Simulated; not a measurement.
# The substitutional impurity I_Cl in SrCl2 (Fm-3m) at charge 0

One charge state (0) of a substitutional impurity in SrCl2 (Fm-3m), run in a cell of 54 host atoms with 1 Cl taken out and 1 I put in.

Method: plane-wave PAW DFT, PBEsol; relaxation and single points of a defect supercell.

## 1. Set-up

The cell holds 54 atoms: 18 Sr, 35 Cl and 1 I. Its edges and angles: a = 9.769 Å, b = 14.653 Å, c = 14.653 Å, α = 60.0°, β = 60.0°, γ = 60.0°. It derives from SrCl2 (space group Fm-3m). Nearest the centre at fractional (0.625, 0.417, 0.417): I42 at 0.00 Å, Sr43 at 2.99 Å, Sr13 at 2.99 Å, Sr49 at 2.99 Å, Sr40 at 2.99 Å, Cl5 at 3.45 Å, Cl11 at 3.45 Å, Cl32 at 3.45 Å.

Coordinates:

```xyz
54
Lattice="0.0000 6.9077 6.9077 10.3615 0.0000 10.3615 10.3615 10.3615 0.0000" Properties=species:S:1:pos:R:3 pbc="T T T"
Sr    0.0000    0.0000    0.0000
Cl    5.1807    5.1807    5.1807
Cl    1.7269    1.7269    1.7269
Sr    3.4538    3.4538    0.0000
Cl    8.6346    8.6346    5.1807
Cl    5.1807    5.1807    1.7269
Sr    6.9077    6.9077    0.0000
Cl   12.0884   12.0884    5.1807
Cl    8.6346    8.6346    1.7269
Sr    3.4538    0.0000    3.4538
Cl    8.6346    5.1807    8.6346
Cl    5.1807    1.7269    5.1807
Sr    6.9077    3.4538    3.4538
Cl   12.0884    8.6346    8.6346
Cl    8.6346    5.1807    5.1807
Sr   10.3615    6.9077    3.4538
Cl   15.5422   12.0884    8.6346
Cl   12.0884    8.6346    5.1807
Sr    6.9077    0.0000    6.9077
Cl   12.0884    5.1807   12.0884
Cl    8.6346    1.7269    8.6346
Sr   10.3615    3.4538    6.9077
Cl   15.5422    8.6346   12.0884
Cl   12.0884    5.1807    8.6346
Sr   13.8153    6.9077    6.9077
Cl   18.9961   12.0884   12.0884
Cl   15.5422    8.6346    8.6346
Sr    0.0000    3.4538    3.4538
Cl    5.1807    8.6346    8.6346
Cl    1.7269    5.1807    5.1807
Sr    3.4538    6.9077    3.4538
Cl    8.6346   12.0884    8.6346
Cl    5.1807    8.6346    5.1807
Sr    6.9077   10.3615    3.4538
Cl   12.0884   15.5422    8.6346
Cl    8.6346   12.0884    5.1807
Sr    3.4538    3.4538    6.9077
Cl    8.6346    8.6346   12.0884
Cl    5.1807    5.1807    8.6346
Sr    6.9077    6.9077    6.9077
Cl   12.0884   12.0884   12.0884
I     8.6346    8.6346    8.6346
Sr   10.3615   10.3615    6.9077
Cl   15.5422   15.5422   12.0884
Cl   12.0884   12.0884    8.6346
Sr    6.9077    3.4538   10.3615
Cl   12.0884    8.6346   15.5422
Cl    8.6346    5.1807   12.0884
Sr   10.3615    6.9077   10.3615
Cl   15.5422   12.0884   15.5422
Cl   12.0884    8.6346   12.0884
Sr   13.8153   10.3615   10.3615
Cl   18.9961   15.5422   15.5422
Cl   15.5422   12.0884   12.0884
```

The host's dielectric constants go in as inputs: 3.02 for the electrons alone, 7.80 with the ions, from a response run on this crystal (DFPT, PBEsol) at that run's own cell.

The cell's shortest repeat is 9.8 Å.

## 2. Relaxing the atoms, PBEsol

Random displacements of about 0.05 Å break the site symmetry at the start, so that the relaxation can reach a distorted minimum if there is one. Forces are taken at one point at (¼, ¼, ¼).

q0.relax/input.yaml reads:

```yaml
crystal:
  lattice:
    - [0.0, 3.45382961, 3.45382961]
    - [3.45382961, 0.0, 3.45382961]
    - [3.45382961, 3.45382961, 0.0]
  atoms:
    - { symbol: Sr, position: [0.0, 0.0, 0.0] }
    - { symbol: Cl, position: [0.75, 0.75, 0.75] }
    - { symbol: Cl, position: [0.25, 0.25, 0.25] }
  supercell: [2, 3, 3]
  defects: [{ substitution: { at: 41, symbol: I } }]
basis:
  ecutwfc: 420
  xc_grid: 2
hamiltonian:
  xc: pbesol
kpoints:
  mp_grid: { grid: [1, 1, 1], shift: [0.25, 0.25, 0.25] }
scf:
  occupations: { method: fixed }
  max_iter: 60
output:
  forces: true
  charged_corrections: { epsilon: 3.02, static_epsilon: 7.8 }
relax:
  f_tol: 0.02
  max_steps: 80
  random_displacement: { amplitude: 0.05, seed: 7786 }
checkpoint:
  write: "../q0.relax.run"
  compress: false
  write_wavefunctions: true
  write_every: 100000
```

Command:

```console
$ dft run input.yaml --threads 4 --pin off --max-ram 7536MiB --backend cpu --events-out ev --progress --plain --runs-dir out
```

Numbers of over 12 decimals in the logs are rounded to 6 here.

The program printed:

```text
[... repeated set-up lines and file paths are left out, and long positions are rounded to six places ...]
Engine: dft, aarch64-unknown-linux-gnu
Pseudopotentials: kind: paw
Pseudopotential: Sr, paw, valence charge 10, recommended cutoff 420 eV (normal), Sr.paw
Pseudopotential: Cl, paw, valence charge 7, recommended cutoff 420 eV (normal), Cl.paw
Pseudopotential: I, paw, valence charge 17, recommended cutoff 420 eV (normal), I.paw
Functional definition: PBEsol
  exchange = pbesol_x
  correlation = pbesol_c
Crystal: 54 atoms, lattice volume = 1483.219 Å³
Basis set: ecut = 420 eV, 29085 PW (Γ), exchange–correlation on 144×200×200 points (8 copies of the dense FFT grid, shifted against one another)
Bands: 275, of which v1, the nominal top of the filled ones, is band 221 counted from 1 (220 counted from 0)
Symmetry: 1 space group operations
k-points: 1
Non-local potential: Sr, projectors of the file, l = 0: 3, l = 1: 2, l = 2: 2
Non-local potential: Cl, projectors of the file, l = 0: 2, l = 1: 2, l = 2: 2
Non-local potential: I, projectors of the file, l = 0: 2, l = 1: 2, l = 2: 2, l = 3: 2
PAW form: soft (Blöchl's): semilocal exchange-correlation on the pseudo side does not see the compensation charge
PAW frozen core: Sr, regenerated for the run's functional, and the local potential with it (the file was generated under x = pbe(κ = 0.804, μ = 0.219515), c = pbe(β = 0.066725))
PAW frozen core: Cl, regenerated for the run's functional, and the local potential with it (the file was generated under x = pbe(κ = 0.804, μ = 0.219515), c = pbe(β = 0.066725))
PAW frozen core: I, regenerated for the run's functional, and the local potential with it (the file was generated under x = pbe(κ = 0.804, μ = 0.219515), c = pbe(β = 0.066725))
PAW one-centre angular grid: Sr, 110 points (default); XC on 64 Gauss nodes
PAW one-centre angular grid: Cl, 110 points (default); XC on 64 Gauss nodes
PAW one-centre angular grid: I, 590 points (default); XC on 64 Gauss nodes
Initial density: superposition of atomic densities (neutral atoms: chi_scale 0, normalization atom), corrected by the library's trained network
Initial wavefunctions: pseudopotential atomic-orbital guess
Functional: x = pbesol(κ = 0.804, μ = 0.123457), c = pbesol(β = 0.046)
SCF iter   1: F=—  HF=-107553.874439 eV  |F-HF|=—  |Δ(HF+E_count)|=         —  Δρ=3.94e-3  dr2=3.41e-1  ethr=1.77e-3  ⟨swp⟩=8.0  Hψ=1163  notcnv=0  defer=51
preconditioner: auto → Resta (q_TF=auto, 2.230 Å⁻¹)  ε∞=2.9  [insulator: Δε(μ)=5.243 eV  Ē_g=14.098 eV  n_scr=280 (ndim 8)  ℏωp=19.2 eV  f_vac=0.085  ε∞_Penn≈2.9]
SCF iter   2: F=—  HF=-107553.789113 eV  |F-HF|=—  |Δ(HF+E_count)|=   8.53e-2  Δρ=1.38e-3  dr2=3.43e-2  ethr=7.72e-5  ⟨swp⟩=5.0  Hψ=446  notcnv=0  defer=53
SCF iter   3: F=—  HF=-107553.787595 eV  |F-HF|=—  |Δ(HF+E_count)|=   1.52e-3  Δρ=4.54e-4  dr2=2.42e-3  ethr=7.75e-6  ⟨swp⟩=4.0  Hψ=449  notcnv=0  defer=52
SCF iter   4: F=—  HF=-107553.789832 eV  |F-HF|=—  |Δ(HF+E_count)|=   2.24e-3  Δρ=4.90e-5  dr2=5.35e-5  ethr=5.48e-7  ⟨swp⟩=2.0  Hψ=385  notcnv=0  defer=52
SCF iter   5: F=—  HF=-107553.790015 eV  |F-HF|=—  |Δ(HF+E_count)|=   1.83e-4  Δρ=1.67e-5  dr2=7.69e-6  ethr=2.26e-9  ⟨swp⟩=3.0  Hψ=1149  notcnv=0
SCF iter   6: F=-107553.790034 eV  HF=-107553.790032 eV  |F-HF|=1.52e-6  |Δ(HF+E_count)|=   1.74e-5  Δρ=5.45e-6  dr2=7.51e-7  ethr=1.74e-9  ⟨swp⟩=2.0  Hψ=944  notcnv=0
SCF 1 converged in 6 iterations: F = -107553.790034 eV  dr2 = 7.51e-7
  greatest PAW one-centre occupation: 0.999 electrons in one spin orbital (limit 2), on the I atom at site 41 (counted from 0), in its partial waves of l = 2
relax step   1: F+E_penalty+E_count = -107553.79003379 eV  Δ(F+E_penalty+E_count) = +0.000e0 eV  max|allowed force component| = 9.615e-1 eV/Å  Δτ_max = 0.0000 Å  (6 SCF iters, dr2 threshold 1.00e-5 eV, accepted)
[... the SCF cycles and remarks between the steps are left out from here to the last step ...]
relax step   2: F+E_penalty+E_count = -107554.23995997 eV  Δ(F+E_penalty+E_count) = -4.499e-1 eV  max|allowed force component| = 2.617e-1 eV/Å  Δτ_max = 0.1975 Å  (6 SCF iters, dr2 threshold 5.78e-5 eV, accepted)
relax step   3: F+E_penalty+E_count = -107554.31764856 eV  Δ(F+E_penalty+E_count) = -7.769e-2 eV  max|allowed force component| = 8.044e-2 eV/Å  Δτ_max = 0.0888 Å  (5 SCF iters, dr2 threshold 4.28e-6 eV, accepted)
relax step   4: F+E_penalty+E_count = -107554.32603664 eV  Δ(F+E_penalty+E_count) = -8.388e-3 eV  max|allowed force component| = 1.815e-2 eV/Å  Δτ_max = 0.0253 Å  (5 SCF iters, dr2 threshold 4.79e-7 eV, accepted)
iter 1 solved again at ethr=5.80e-11 eV; its pass at ethr=3.10e-3 eV (dr2=2.56e-7 eV) is discarded
SCF iter   1: F=—  HF=-107554.325999 eV  |F-HF|=—  |Δ(HF+E_count)|=         —  Δρ=4.02e-6  dr2=2.56e-7  ethr=5.80e-11  ⟨swp⟩=1.0  Hψ=741  notcnv=0  defer=52
SCF iter   2: F=—  HF=-107554.326037 eV  |F-HF|=—  |Δ(HF+E_count)|=   3.77e-5  Δρ=2.42e-6  dr2=1.07e-7  ethr=5.80e-11  ⟨swp⟩=2.0  Hψ=449  notcnv=0  defer=52
SCF iter   3: F=-107554.326037 eV  HF=-107554.326037 eV  |F-HF|=1.01e-8  |Δ(HF+E_count)|=   1.67e-7  Δρ=5.13e-7  dr2=5.58e-9  ethr=2.26e-11  ⟨swp⟩=4.0  Hψ=825  notcnv=0
SCF 5 converged in 3 iterations: F = -107554.326037 eV  dr2 = 5.58e-9
relax step   5: F+E_penalty+E_count = -107554.32603671 eV  Δ(F+E_penalty+E_count) = -6.668e-8 eV  max|allowed force component| = 1.817e-2 eV/Å  Δτ_max = 0.0000 Å  (3 SCF iters, accepted)
NSCF: frozen V_eff on 1 k-points
the band table was solved once a step of the walk had ended and its energy, with any forces and stress, was formed, with the checks that follow a solve (1389 applications of the Hamiltonian). They found nothing against the state; [...]
SCF converged after 3 iterations
Free energy (F): -107554.326037 eV
Harris-Foulkes:  -107554.326037 eV  (|F-HF|=1.01e-8)
Internal energy: -107554.326037 eV  (E = F + TS)
E sigma→0 (E₀):  -107554.326037 eV
Fermi energy:    3.849605 eV
--- Per-component energies (eV) ---
  E_band       = -2866.138506
  E_kinetic    = 10259.702148
  E_local      = -22910.303623  (includes V_loc(G=0)·N_el)
  E_nonlocal   = 4584.591352
  E_hartree    = 6795.226544
  E_xc         = -6948.959002
  E_vxc        = -7314.094635  (∫ρ·V_xc dr)
  E_paw        = -74803.588924  (= ΣΔE_a)
  E_vpaw       = -1076.490365  (= ΣTr[D̂ρ^β])
  E_aug_tail   = 0.003273  (compensation charges beyond the density's cutoff)
  E_ewald      = -24536.573325
  E_core_change = 5.575519  (= ΣΔE_core)
  E_smearing   = -0.000000  (= −TS)
  E_closure    = 0.000000  (closes the sum)
  Σ components = -107554.326037   (vs F -107554.326037, Δ=0.00e0)
--- Forces (eV/Å), atoms counted from 1 ---
  atom   1  Sr    -0.00988828     0.00394375     0.00264134
  atom   2  Cl     0.00222528    -0.00053071     0.00003058
  [... 2 atoms left out ...]
  atom   5  Cl    -0.00020572    -0.00155538     0.00360336
  [... 5 atoms left out ...]
  atom  11  Cl     0.00171178     0.00295309     0.00040484
  [... 1 atom left out ...]
  atom  13  Sr    -0.00085363     0.00099124     0.00539308
  [... 15 atoms left out ...]
  atom  29  Cl     0.00914535    -0.00062381    -0.00002543
  [... 2 atoms left out ...]
  atom  32  Cl     0.00221608    -0.00008971    -0.00068666
  [... 5 atoms left out ...]
  atom  38  Cl    -0.00068635     0.00006445     0.00019813
  [... 1 atom left out ...]
  atom  40  Sr    -0.00070100    -0.00214683    -0.00111599
  [... 1 atom left out ...]
  atom  42  I     -0.01817071    -0.00396917    -0.00918569
  atom  43  Sr     0.00131919     0.00099613     0.00002913
  [... 5 atoms left out ...]
  atom  49  Sr    -0.00199694    -0.00052757    -0.00012040
  [... 5 atoms left out ...]
  max |Σ_I F_I| component: 6.14e-6 eV/Å
--- Band table (eV) ---
  k-point 0: bands = ["-38.8337", "-38.8336", "-38.8330", "-38.8292", [... 267 left out ...] "10.7794", "10.8022", "10.8259", "10.8744"]
--- Relaxed structure (5 steps of the walk, 5 accepted, 0 SCFs on fresh bases) ---
  F+E_penalty+E_count = -107554.32603671 eV   max|allowed force component| = 1.817e-2 eV/Å
  atoms:
    - { symbol: Sr, position: [-0.000313, -3.7466075292143014e-5, -0.000326] }
    - { symbol: Cl, position: [0.382674, 0.245068, 0.244862] }
    [... 2 atoms left out ...]
    - { symbol: Cl, position: [0.369381, 0.246367, 0.587272] }
    [... 5 atoms left out ...]
    - { symbol: Cl, position: [0.369272, 0.587381, 0.246171] }
    [... 1 atom left out ...]
    - { symbol: Sr, position: [0.019609, 0.328327, 0.328352] }
    [... 15 atoms left out ...]
    - { symbol: Cl, position: [0.878642, 0.247126, 0.247005] }
    [... 2 atoms left out ...]
    - { symbol: Cl, position: [0.879383, 0.246479, 0.587277] }
    [... 5 atoms left out ...]
    - { symbol: Cl, position: [0.879357, 0.587575, 0.246296] }
    [... 1 atom left out ...]
    - { symbol: Sr, position: [0.493995, 0.329068, 0.328914] }
    [... 1 atom left out ...]
    - { symbol: I, position: [0.623012, 0.418557, 0.418028] }
    - { symbol: Sr, position: [0.490176, 0.328729, 0.682644] }
    [... 5 atoms left out ...]
    - { symbol: Sr, position: [0.490092, 0.683105, 0.328479] }
    [... 5 atoms left out ...]
```

The job ended after 67 s (4 threads of Arm Neoverse V2, shared host; peak memory 2.5 GiB; 4.3 min of CPU time).

Relaxation path:

```tsv
step	energy less that of the first step (eV)	largest force component (eV/Å)
1	0.0000	0.9615
2	-0.4499	0.2617
3	-0.5276	0.0804
4	-0.5360	0.0182
5	-0.5360	0.0182
```

The atoms that moved most (Å, from the sites as typed, ahead of the random displacement, the mean shift of all atoms taken out):

```tsv
atom	dx	dy	dz	length
Sr49	0.116	-0.115	0.103	0.193
Sr43	0.113	0.102	-0.114	0.190
Sr13	-0.108	0.088	0.085	0.163
Sr40	-0.094	-0.083	-0.084	0.152
Cl2	-0.109	0.004	0.003	0.109
Cl20	0.055	-0.058	0.052	0.095
Cl8	0.054	0.050	-0.056	0.093
Cl14	0.090	-0.005	-0.004	0.090
```

The largest force component ends at 0.0182 eV/Å, within the tolerance of 0.02 eV/Å. The energy fell by 0.54 eV, counted from the randomly displaced start.

Neighbours of I42 at the end:

```tsv
atom	distance (Å)
Sr13	3.164
Sr49	3.165
Sr43	3.166
Sr40	3.166
Cl14	3.515
Cl38	3.522
Cl32	3.525
Cl11	3.534
Cl5	3.536
Cl29	3.548
```

[end of part 1 of 2]

[Logs are printed without paths, hosts, clocks, repeated set-up lines and the standing remarks that a program may print on its own settings, such as how far it seeks lower states.]

[Hosts, paths, dates, database ids (printed as entryN), source tags and the programs' standing remarks are cut or masked in the printed files.]

[A defect's name tells the site on which it was built; relaxed atoms can leave that site.]

[For some hosts the program warned that the k-mesh of the response run may be too coarse for force constants and the static dielectric constant; such warnings are not shown here.]
